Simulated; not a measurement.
## Ta_Si in Si3N4 (P6_3/m), charge +1

Aim: the structure, spin and electronic states of Ta_Si in Si3N4 (P6_3/m) with charge +1. The model is a cell of 126 host atoms with 1 Si taken out and 1 Ta put in.

Method: plane-wave PAW DFT, PBEsol; relaxation and single points of a defect supercell at fixed charge in a uniform background.

## Step 1: The structure

The cell holds 126 atoms: 53 Si, 72 N and 1 Ta. Cell: a = 13.206 Å, b = 13.206 Å, c = 8.731 Å, α = 90.0°, β = 90.0°, γ = 120.0°. It derives from Si3N4 (space group P6_3/m). Nearest the centre at fractional (0.353, 0.473, 0.583): Ta44 at 0.00 Å, N62 at 1.73 Å, N113 at 1.74 Å, N71 at 1.74 Å, N67 at 1.74 Å, Si86 at 2.91 Å, Si2 at 2.91 Å, Si56 at 3.00 Å. The cell carries charge +1.

Known beforehand: the electronic dielectric constant, (4.29, 4.29, 4.37), and the static one, (8.29, 8.29, 8.25), from a response run on this crystal (DFPT, PBEsol) at that run's own cell.

The cell's shortest repeat is 8.7 Å.

## Step 2: Geometry, PBEsol

Random displacements of about 0.05 Å break the site symmetry at the start, so that the relaxation can reach a distorted minimum if there is one. Forces are taken at one point at (¼, ¼, ¼). The cell holds 1 electron fewer than the neutral one, with a uniform background that keeps it neutral on the whole.

qp1.relax/input.yaml reads:

```yaml
crystal:
  lattice:
    - [11.43668588, 6.60297367, 0.0]
    - [-11.43668588, 6.60297367, 0.0]
    - [0.0, 0.0, 2.91025578]
  atoms:
    - { symbol: Si, position: [0.01950046, 0.80655545, 0.75] }
    - { symbol: Si, position: [0.3528338, 0.47322211, 0.75] }
    - { symbol: Si, position: [0.68616713, 0.13988878, 0.75] }
    - { symbol: Si, position: [0.21294502, 0.01950046, 0.25] }
    - { symbol: Si, position: [0.54627835, 0.68616713, 0.25] }
    - { symbol: Si, position: [0.87961168, 0.3528338, 0.25] }
    - { symbol: Si, position: [0.13988878, 0.45372165, 0.25] }
    - { symbol: Si, position: [0.47322211, 0.12038832, 0.25] }
    - { symbol: Si, position: [0.80655545, 0.78705498, 0.25] }
    - { symbol: Si, position: [0.19344455, 0.21294502, 0.75] }
    - { symbol: Si, position: [0.52677789, 0.87961168, 0.75] }
    - { symbol: Si, position: [0.86011122, 0.54627835, 0.75] }
    - { symbol: Si, position: [0.12038832, 0.6471662, 0.75] }
    - { symbol: Si, position: [0.45372165, 0.31383287, 0.75] }
    - { symbol: Si, position: [0.78705498, 0.98049954, 0.75] }
    - { symbol: Si, position: [0.31383287, 0.86011122, 0.25] }
    - { symbol: Si, position: [0.6471662, 0.52677789, 0.25] }
    - { symbol: Si, position: [0.98049954, 0.19344455, 0.25] }
    - { symbol: "N", position: [0.0, 0.66666667, 0.75] }
    - { symbol: "N", position: [0.33333333, 0.33333333, 0.75] }
    - { symbol: "N", position: [0.66666667, 0.0, 0.75] }
    - { symbol: "N", position: [0.0, 0.33333333, 0.25] }
    - { symbol: "N", position: [0.33333333, 0.0, 0.25] }
    - { symbol: "N", position: [0.66666667, 0.66666667, 0.25] }
    - { symbol: "N", position: [0.21345843, 0.45653274, 0.75] }
    - { symbol: "N", position: [0.54679176, 0.12319941, 0.75] }
    - { symbol: "N", position: [0.8801251, 0.78986608, 0.75] }
    - { symbol: "N", position: [0.09025902, 0.8801251, 0.25] }
    - { symbol: "N", position: [0.42359235, 0.54679176, 0.25] }
    - { symbol: "N", position: [0.75692569, 0.21345843, 0.25] }
    - { symbol: "N", position: [0.12319941, 0.57640765, 0.25] }
    - { symbol: "N", position: [0.45653274, 0.24307431, 0.25] }
    - { symbol: "N", position: [0.78986608, 0.90974098, 0.25] }
    - { symbol: "N", position: [0.21013392, 0.09025902, 0.75] }
    - { symbol: "N", position: [0.54346726, 0.75692569, 0.75] }
    - { symbol: "N", position: [0.87680059, 0.42359235, 0.75] }
    - { symbol: "N", position: [0.1198749, 0.21013392, 0.25] }
    - { symbol: "N", position: [0.45320824, 0.87680059, 0.25] }
    - { symbol: "N", position: [0.78654157, 0.54346726, 0.25] }
    - { symbol: "N", position: [0.24307431, 0.78654157, 0.75] }
    - { symbol: "N", position: [0.57640765, 0.45320824, 0.75] }
    - { symbol: "N", position: [0.90974098, 0.1198749, 0.75] }
  supercell: [1, 1, 3]
  defects: [{ substitution: { at: 43, symbol: Ta } }]
total_charge: 1
basis:
  ecutwfc: 420
  xc_grid: 2
hamiltonian:
  xc: pbesol
  pseudopotentials: { kind: paw, paw: { folder: soft_1 }, xc_functional: pbe }
kpoints:
  mp_grid: { grid: [1, 1, 1], shift: [0.25, 0.25, 0.25] }
scf:
  occupations: { method: fixed }
  max_iter: 60
output:
  forces: true
  charged_corrections: { epsilon: [4.29, 4.29, 4.37], static_epsilon: [8.29, 8.29, 8.25] }
relax:
  f_tol: 0.02
  max_steps: 80
  random_displacement: { amplitude: 0.05, seed: 4678 }
checkpoint:
  write: "../qp1.relax.run"
  compress: false
  write_wavefunctions: true
  write_every: 100000
```

Started as:

```bash
$ dft run input.yaml --threads 4 --pin off --max-ram 15073MiB --backend cpu --events-out ev --progress --plain --runs-dir out
```

Numbers of over 12 decimals in the logs are rounded to 6 here.

The program printed:

```text
[... repeated set-up lines and file paths are left out, and long positions are rounded to six places ...]
Engine: dft, aarch64-unknown-linux-gnu
Pseudopotentials: kind: paw
Pseudopotential: Si, paw, valence charge 4, recommended cutoff 420 eV (normal), soft_1/Si.paw
Pseudopotential: N, paw, valence charge 5, recommended cutoff 420 eV (normal), soft_1/N.paw
Pseudopotential: Ta, paw, valence charge 13, recommended cutoff 420 eV (normal), soft_1/Ta.paw
Functional definition: PBEsol
  exchange = pbesol_x
  correlation = pbesol_c
Crystal: 126 atoms, lattice volume = 1318.628 Å³
Basis set: ecut = 420 eV, 25805 PW (Γ), exchange–correlation on 180×180×120 points (8 copies of the dense FFT grid, shifted against one another)
Bands: 418, of which v1, the nominal top of the filled ones, is band 292 counted from 1 (291 counted from 0)
Symmetry: 1 space group operations
k-points: 1
Non-local potential: Si, projectors of the file, l = 0: 2, l = 1: 2, l = 2: 1
Non-local potential: N, projectors of the file, l = 0: 2, l = 1: 2, l = 2: 1
Non-local potential: Ta, projectors of the file, l = 0: 3, l = 1: 2, l = 2: 2, l = 3: 1
PAW form: soft (Blöchl's): semilocal exchange-correlation on the pseudo side does not see the compensation charge
PAW frozen core: Si, regenerated for the run's functional, and the local potential with it (the file was generated under x = pbe(κ = 0.804, μ = 0.219515), c = pbe(β = 0.066725))
PAW frozen core: N, regenerated for the run's functional, and the local potential with it (the file was generated under x = pbe(κ = 0.804, μ = 0.219515), c = pbe(β = 0.066725))
PAW frozen core: Ta, regenerated for the run's functional, and the local potential with it (the file was generated under x = pbe(κ = 0.804, μ = 0.219515), c = pbe(β = 0.066725))
PAW one-centre angular grid: Si, 110 points (default); XC on 64 Gauss nodes
PAW one-centre angular grid: N, 110 points (default); XC on 64 Gauss nodes
PAW one-centre angular grid: Ta, 590 points (default); XC on 64 Gauss nodes
Initial density: superposition of atomic densities (chi_scale 0.1, normalization cell, long waves kept (reshape's long-wave potential 0.37 eV rms))
Initial wavefunctions: pseudopotential atomic-orbital guess
Functional: x = pbesol(κ = 0.804, μ = 0.123457), c = pbesol(β = 0.046)
SCF iter   1: F=—  HF=-70252.055312 eV  |F-HF|=—  |Δ(HF+E_count)|=         —  Δρ=1.50e-1  dr2=3.17e2  ethr=3.10e-3  ⟨swp⟩=5.0  Hψ=1652  notcnv=0  defer=124
preconditioner: auto → Resta (q_TF=auto, 2.382 Å⁻¹)  ε∞=3.6  [insulator: Δε(μ)=1.999 eV  Ē_g=15.244 eV  n_scr=282 (ndim 8)  ℏωp=24.5 eV  f_vac=0.011  ε∞_Penn≈3.6]
SCF iter   2: F=—  HF=-70155.183488 eV  |F-HF|=—  |Δ(HF+E_count)|=    9.69e1  Δρ=4.90e-2  dr2=2.06e1  ethr=3.10e-3  ⟨swp⟩=4.0  Hψ=943  notcnv=0  defer=124
SCF iter   3: F=—  HF=-70151.043747 eV  |F-HF|=—  |Δ(HF+E_count)|=    4.14e0  Δρ=2.34e-2  dr2=4.16e0  ethr=3.10e-3  ⟨swp⟩=3.0  Hψ=432  notcnv=0  defer=124
SCF iter   4: F=—  HF=-70150.433404 eV  |F-HF|=—  |Δ(HF+E_count)|=   6.10e-1  Δρ=3.10e-3  dr2=1.80e-1  ethr=7.13e-4  ⟨swp⟩=3.0  Hψ=585  notcnv=0  defer=124
SCF iter   5: F=—  HF=-70150.444439 eV  |F-HF|=—  |Δ(HF+E_count)|=   1.10e-2  Δρ=1.38e-3  dr2=3.01e-2  ethr=3.08e-5  ⟨swp⟩=4.0  Hψ=593  notcnv=0  defer=124
SCF iter   6: F=—  HF=-70150.459715 eV  |F-HF|=—  |Δ(HF+E_count)|=   1.53e-2  Δρ=7.47e-4  dr2=8.88e-3  ethr=5.16e-6  ⟨swp⟩=3.0  Hψ=583  notcnv=0  defer=124
SCF iter   7: F=—  HF=-70150.463311 eV  |F-HF|=—  |Δ(HF+E_count)|=   3.60e-3  Δρ=1.67e-4  dr2=5.50e-4  ethr=1.52e-6  ⟨swp⟩=2.0  Hψ=605  notcnv=0  defer=124
SCF iter   8: F=—  HF=-70150.464361 eV  |F-HF|=—  |Δ(HF+E_count)|=   1.05e-3  Δρ=1.09e-4  dr2=1.71e-4  ethr=9.42e-8  ⟨swp⟩=2.0  Hψ=583  notcnv=0  defer=124
SCF iter   9: F=—  HF=-70150.464411 eV  |F-HF|=—  |Δ(HF+E_count)|=   5.02e-5  Δρ=2.87e-5  dr2=1.12e-5  ethr=2.94e-8  ⟨swp⟩=2.0  Hψ=583  notcnv=0  defer=124
SCF iter  10: F=-70150.464422 eV  HF=-70150.464421 eV  |F-HF|=9.79e-7  |Δ(HF+E_count)|=   9.48e-6  Δρ=8.22e-6  dr2=8.89e-7  ethr=1.71e-9  ⟨swp⟩=4.0  Hψ=1179  notcnv=0
SCF 1 converged in 10 iterations: F = -70150.464422 eV  dr2 = 8.89e-7
  greatest PAW one-centre occupation: 0.999 electrons in one spin orbital (limit 2), on the Ta atom at site 43 (counted from 0), in its partial waves of l = 0
relax step   1: F+E_penalty+E_count = -70150.46442152 eV  Δ(F+E_penalty+E_count) = +0.000e0 eV  max|allowed force component| = 1.110e1 eV/Å  Δτ_max = 0.0000 Å  (10 SCF iters, dr2 threshold 1.00e-5 eV, accepted)
[... the SCF cycles and remarks between the steps are left out from here to the last step ...]
relax step   2: F+E_penalty+E_count = -70156.29460623 eV  Δ(F+E_penalty+E_count) = -5.830e0 eV  max|allowed force component| = 2.937e0 eV/Å  Δτ_max = 0.1422 Å  (6 SCF iters, dr2 threshold 1.00e-4 eV, accepted)
relax step   3: F+E_penalty+E_count = -70158.08236660 eV  Δ(F+E_penalty+E_count) = -1.788e0 eV  max|allowed force component| = 3.062e-1 eV/Å  Δτ_max = 0.0833 Å  (6 SCF iters, dr2 threshold 1.00e-4 eV, accepted)
relax step   4: F+E_penalty+E_count = -70158.12149121 eV  Δ(F+E_penalty+E_count) = -3.912e-2 eV  max|allowed force component| = 1.403e-1 eV/Å  Δτ_max = 0.0281 Å  (6 SCF iters, dr2 threshold 5.86e-6 eV, accepted)
relax step   5: F+E_penalty+E_count = -70158.12668950 eV  Δ(F+E_penalty+E_count) = -5.198e-3 eV  max|allowed force component| = 2.756e-2 eV/Å  Δτ_max = 0.0129 Å  (6 SCF iters, dr2 threshold 1.23e-6 eV, accepted)
SCF iter   1: F=—  HF=-70158.127782 eV  |F-HF|=—  |Δ(HF+E_count)|=         —  Δρ=1.81e-4  dr2=4.18e-4  ethr=8.64e-7  ⟨swp⟩=5.0  Hψ=797  notcnv=0  defer=124
SCF iter   2: F=—  HF=-70158.127683 eV  |F-HF|=—  |Δ(HF+E_count)|=   9.86e-5  Δρ=9.65e-5  dr2=1.14e-4  ethr=7.16e-8  ⟨swp⟩=2.0  Hψ=608  notcnv=0  defer=122
SCF iter   3: F=—  HF=-70158.127644 eV  |F-HF|=—  |Δ(HF+E_count)|=   3.94e-5  Δρ=3.51e-5  dr2=1.76e-5  ethr=1.95e-8  ⟨swp⟩=2.0  Hψ=585  notcnv=0  defer=122
SCF iter   4: F=—  HF=-70158.126930 eV  |F-HF|=—  |Δ(HF+E_count)|=   7.14e-4  Δρ=8.79e-6  dr2=8.42e-7  ethr=3.02e-9  ⟨swp⟩=2.0  Hψ=586  notcnv=0  defer=122
SCF iter   5: F=—  HF=-70158.126930 eV  |F-HF|=—  |Δ(HF+E_count)|=   1.20e-8  Δρ=3.28e-6  dr2=1.52e-7  ethr=1.44e-10  ⟨swp⟩=2.0  Hψ=544  notcnv=0  defer=122
SCF iter   6: F=-70158.126930 eV  HF=-70158.126930 eV  |F-HF|=2.62e-9  |Δ(HF+E_count)|=   1.25e-8  Δρ=1.05e-6  dr2=1.49e-8  ethr=1.71e-11  ⟨swp⟩=4.0  Hψ=1188  notcnv=0
SCF 6 converged in 6 iterations: F = -70158.126930 eV  dr2 = 1.49e-8
relax step   6: F+E_penalty+E_count = -70158.12692980 eV  Δ(F+E_penalty+E_count) = -2.403e-4 eV  max|allowed force component| = 6.907e-3 eV/Å  Δτ_max = 0.0030 Å  (6 SCF iters, accepted)
NSCF: frozen V_eff on 1 k-points
the band table was solved once a step of the walk had ended and its energy, with any forces and stress, was formed, with the checks that follow a solve (2221 applications of the Hamiltonian). They found nothing against the state; [...]
SCF converged after 6 iterations
Free energy (F): -70158.126930 eV
Harris-Foulkes:  -70158.126930 eV  (|F-HF|=2.62e-9)
Internal energy: -70158.126930 eV  (E = F + TS)
E sigma→0 (E₀):  -70158.126930 eV
Fermi energy:    8.062441 eV
--- Per-component energies (eV) ---
  E_band       = 298.983615
  E_kinetic    = 12294.906918
  E_local      = -19431.791620  (includes V_loc(G=0)·N_el)
  E_nonlocal   = 3643.835736
  E_hartree    = 6900.710042
  E_xc         = -7629.316770
  E_vxc        = -8307.250582  (∫ρ·V_xc dr)
  E_paw        = -43479.426847  (= ΣΔE_a)
  E_vpaw       = -1702.201544  (= ΣTr[D̂ρ^β])
  E_aug_tail   = 0.064700  (compensation charges beyond the density's cutoff)
  E_ewald      = -22461.018633
  E_core_change = 3.909545  (= ΣΔE_core)
  E_smearing   = -0.000000  (= −TS)
  E_closure    = 0.000000  (closes the sum)
  E_deformation_potential = 16.458729  (in the stress; not in F)
  Σ components = -70158.126930   (vs F -70158.126930, Δ=0.00e0)
--- Forces (eV/Å), atoms counted from 1 ---
  atom   1  Si    -0.00022886     0.00173372    -0.00060652
  atom   2  Si     0.00118342     0.00047390     0.00232395
  [... 41 atoms left out ...]
  atom  44  Ta     0.00690754    -0.00354114    -0.00129977
  [... 7 atoms left out ...]
  atom  52  Si     0.00132773    -0.00318639    -0.00008684
  [... 3 atoms left out ...]
  atom  56  Si     0.00311629    -0.00069451    -0.00108187
  [... 5 atoms left out ...]
  atom  62  N     -0.00427678     0.00102230    -0.00054289
  [... 4 atoms left out ...]
  atom  67  N      0.00020927     0.00525221     0.00014437
  [... 3 atoms left out ...]
  atom  71  N     -0.00232983     0.00037875     0.00101854
  [... 14 atoms left out ...]
  atom  86  Si     0.00063103     0.00044012    -0.00257533
  [... 2 atoms left out ...]
  atom  89  Si     0.00287688     0.00189171     0.00286679
  [... 23 atoms left out ...]
  atom 113  N     -0.00168797    -0.00052197    -0.00145055
  [... 13 atoms left out ...]
  max |Σ_I F_I| component: 4.60e-5 eV/Å
--- Charged-cell corrections in eV (Makov–Payne, q = +1.000 e, ε = [8.290, 8.290, 8.250]) ---
  F (periodic)     = -70158.126930  (uncorrected; the corrections below are reported, never added to it)
  E_corr1          = +0.218289  (monopole, q²α_M/2ε̄L, of the cell on which ε is isotropic)
  F Makov-Payne    = -70157.908640  (F + E_corr1; no measured alignment; for a localised charge, not one spread in a band: unchecked)
  no potential alignment in this run, which stands beside a crystal: run the host's input off dft write-host-input, and read the two finished runs by dft place-levels (neither reads a slab, a wire or a sheet, whose cell leaves a vacuum)
--- Band table (eV) ---
  k-point 0: bands = ["-59.6564", "-26.4654", "-26.4500", "-26.3199", [... 410 left out ...] "17.2598", "17.2979", "17.3104", "17.3458"]
--- Relaxed structure (6 steps of the walk, 6 accepted, 0 SCFs on fresh bases) ---
  F+E_penalty+E_count = -70158.12692980 eV   max|allowed force component| = 6.907e-3 eV/Å
  atoms:
    - { symbol: Si, position: [0.019246, 0.805616, 0.249106] }
    - { symbol: Si, position: [0.352277, 0.473588, 0.243115] }
    [... 41 atoms left out ...]
    - { symbol: Ta, position: [0.362519, 0.476272, 0.583247] }
    [... 7 atoms left out ...]
    - { symbol: Si, position: [0.186339, 0.202431, 0.583252] }
    [... 3 atoms left out ...]
    - { symbol: Si, position: [0.455550, 0.308911, 0.583247] }
    [... 5 atoms left out ...]
    - { symbol: N, position: [0.329038, 0.317617, 0.583293] }
    [... 4 atoms left out ...]
    - { symbol: N, position: [0.208283, 0.456928, 0.583273] }
    [... 3 atoms left out ...]
    - { symbol: N, position: [0.432869, 0.555665, 0.397303] }
    [... 14 atoms left out ...]
    - { symbol: Si, position: [0.352266, 0.473589, 0.923385] }
    [... 2 atoms left out ...]
    - { symbol: Si, position: [0.555092, 0.695637, 0.754579] }
    [... 23 atoms left out ...]
    - { symbol: N, position: [0.432821, 0.555701, 0.769200] }
    [... 13 atoms left out ...]
```

Wall time 3.1 min (4 threads of Arm Neoverse V1, shared host); peak memory 3.1 GiB.

The steps of the relaxation:

| step | energy less that of the first step (eV) | largest force component (eV/Å) |
| --- | --- | --- |
| 1 | 0.0000 | 11.0986 |
| 2 | -5.8302 | 2.9371 |
| 3 | -7.6179 | 0.3062 |
| 4 | -7.6571 | 0.1403 |
| 5 | -7.6623 | 0.0276 |
| 6 | -7.6625 | 0.0069 |

The atoms that moved most (Å, from the sites as typed, ahead of the random displacement, the mean shift of all atoms taken out):

| atom | dx | dy | dz | length |
| --- | --- | --- | --- | --- |
| N113 | 0.007 | 0.120 | 0.168 | 0.207 |
| N71 | 0.008 | 0.120 | -0.168 | 0.207 |
| N62 | 0.134 | -0.132 | 0.000 | 0.188 |
| N83 | -0.139 | -0.036 | 0.000 | 0.144 |
| Si47 | -0.004 | 0.121 | -0.041 | 0.128 |
| Si89 | -0.005 | 0.121 | 0.041 | 0.128 |
| Si52 | 0.042 | -0.116 | 0.000 | 0.124 |
| Ta44 | 0.079 | 0.084 | 0.000 | 0.115 |

The largest force component ends at 0.0069 eV/Å, within the tolerance of 0.02 eV/Å. The energy fell by 7.66 eV, counted from the randomly displaced start.

Neighbours of Ta44 at the end:

| atom | distance (Å) |
| --- | --- |
| N71 | 1.904 |
| N113 | 1.904 |
| N62 | 1.913 |
| N67 | 1.922 |
| N83 | 2.845 |
| Si2 | 2.972 |
| Si86 | 2.972 |
| Si56 | 3.018 |

(Continued in part 2 of 2.)

[Logs are printed without paths, hosts, clocks, repeated set-up lines and the standing remarks that a program may print on its own settings, such as how far it seeks lower states.]

[Hosts, paths, dates, database ids (printed as entryN), source tags and the programs' standing remarks are cut or masked in the printed files.]

[A defect's name tells the site on which it was built; relaxed atoms can leave that site.]

[For some hosts the program warned that the k-mesh of the response run may be too coarse for force constants and the static dielectric constant; such warnings are not shown here.]
